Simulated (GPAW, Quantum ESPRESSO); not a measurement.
Consider SiOs (Pm-3m).

```xyz
2
Lattice="2.9378 0.0000 0.0000 0.0000 2.9378 0.0000 0.0000 0.0000 2.9378" Properties=species:S:1:pos:R:3 pbc="T T T"
Os    0.0000    0.0000    0.0000
Si    1.4689    1.4689    1.4689
```

Absorber: atom 2, with 8 Os at 2.54 Å and 6 Si at 2.94 Å (cube and octahedron, as in bcc, site symmetry m-3m). Method: Quantum ESPRESSO XSpectra, LDA, excited-electron core hole (neutral cell), 16-atom cell with 5.9 Å between holes, 5×5×5 k points, dipole transitions, Lorentzian half width 0.3 eV up to 4 eV, rising linearly to 2.5 eV at 25 eV, without spin-orbit coupling.

Question: What does the Si K edge look like?

Main maxima up to 24 eV above the zero (height): 1.2 eV (1.65), 2.5 eV (1.48), 3.9 eV (1.79), 5.0 eV (1.81) and 10.0 eV (0.98). A K edge sees empty p states on the absorber. The total-energy difference is 1844.51 eV. One term is added: -14.86 eV, since the hole is spin-paired here and a spin-polarised one costs that much less in the free atom (computed apart). The photon energy is then 1829.65 eV. The tabulated edge of the element is 1839 eV. The functional leaves an error in such absolute values: in the free atom LDA prices this hole 7.8 eV below PBE (computed apart), and PBE is itself good to a few eV.

The Si K spectrum (energy from the energy zero of the input (xe0, at the border of filled and empty states); intensity scaled to a mean of 1 over the first 20 eV; the points at xe0, where the cut of filled states can leave a spike, are interpolated):

| E (eV) | intensity |
| --- | --- |
| -2.0 | 0.06 |
| -1.5 | 0.07 |
| -1.0 | 0.11 |
| -0.5 | 0.19 |
| 0.0 | 0.48 |
| 0.5 | 0.89 |
| 1.0 | 1.47 |
| 1.5 | 1.31 |
| 2.0 | 1.33 |
| 2.5 | 1.46 |
| 3.0 | 1.17 |
| 3.5 | 1.50 |
| 4.0 | 1.77 |
| 4.5 | 1.75 |
| 5.0 | 1.81 |
| 5.5 | 1.60 |
| 6.0 | 1.59 |
| 6.5 | 1.38 |
| 7.0 | 1.10 |
| 7.5 | 0.89 |
| 8.0 | 0.81 |
| 8.5 | 0.85 |
| 9.0 | 0.92 |
| 9.5 | 0.96 |
| 10.0 | 0.98 |
| 10.5 | 0.95 |
| 11.0 | 0.92 |
| 11.5 | 0.92 |
| 12.0 | 0.92 |
| 12.5 | 0.89 |
| 13.0 | 0.85 |
| 13.5 | 0.81 |
| 14.0 | 0.79 |
| 14.5 | 0.77 |
| 15.0 | 0.74 |
| 15.5 | 0.70 |
| 16.0 | 0.67 |
| 16.5 | 0.65 |
| 17.0 | 0.62 |
| 17.5 | 0.59 |
| 18.0 | 0.57 |
| 18.5 | 0.54 |
| 19.0 | 0.53 |
| 19.5 | 0.53 |
| 20.0 | 0.53 |
| 20.5 | 0.56 |
| 21.0 | 0.59 |
| 21.5 | 0.64 |
| 22.0 | 0.70 |
| 22.5 | 0.76 |
| 23.0 | 0.82 |
| 23.5 | 0.88 |
| 24.0 | 0.92 |
| 24.5 | 0.95 |
| 25.0 | 0.96 |
| 25.5 | 0.97 |
| 26.0 | 0.98 |
| 26.5 | 0.97 |
| 27.0 | 0.97 |
| 27.5 | 0.97 |
| 28.0 | 0.96 |
| 28.5 | 0.96 |
| 29.0 | 0.96 |
| 29.5 | 0.95 |
| 30.0 | 0.95 |
| 30.5 | 0.94 |
| 31.0 | 0.93 |
| 31.5 | 0.92 |
| 32.0 | 0.92 |

The holes are only 5.9 Å apart, so the shape is probably not converged with cell size; no larger cell was run here. The structure is a computed Materials Project entry and may be a hypothetical form.

What the underlying runs cost (LDA, SiOs, cutoff 54 Ry), on shared hosts:

| program | run | atoms | k-mesh | core hole | hardware | wall time |
| --- | --- | --- | --- | --- | --- | --- |
| Quantum ESPRESSO's pw.x | SCF | 2 | 9×9×9 | – | 4 MPI ranks of Arm Neoverse V2 | 2.3 s |
| Quantum ESPRESSO's pw.x | SCF | 16 | 5×5×5 | XCH | 4 MPI ranks of Arm Neoverse V2 | 63 s |
| Quantum ESPRESSO's xspectra.x | a stored spectrum broadened anew | 16 | 5×5×5 | XCH | 1 thread of Arm Neoverse V2 | 2.4 s |

Each time is that of one step. Some steps read the files of earlier runs, which need not all be listed here.

[Banner, clock and machine lines of the logs are left out without a mark of their own.]

[Logs are printed without paths, hosts, clocks, repeated set-up lines and the standing remarks that a program may print on its own settings, such as how far it seeks lower states.]

[Hosts, paths, dates, database ids (printed as entryN), source tags and the programs' standing remarks are cut or masked in the printed files.]

[Lists of maxima count a maximum above −3 eV only where it reaches 4 % of the highest in the window and stands out from its surroundings by 2 % of it (1.5 % where it reaches 55 %); shoulders and weaker maxima are passed over, and of the rest the first, up to two pre-edge ones and the few strongest are named.]

[This study's Quantum ESPRESSO runs used version 7.5.]
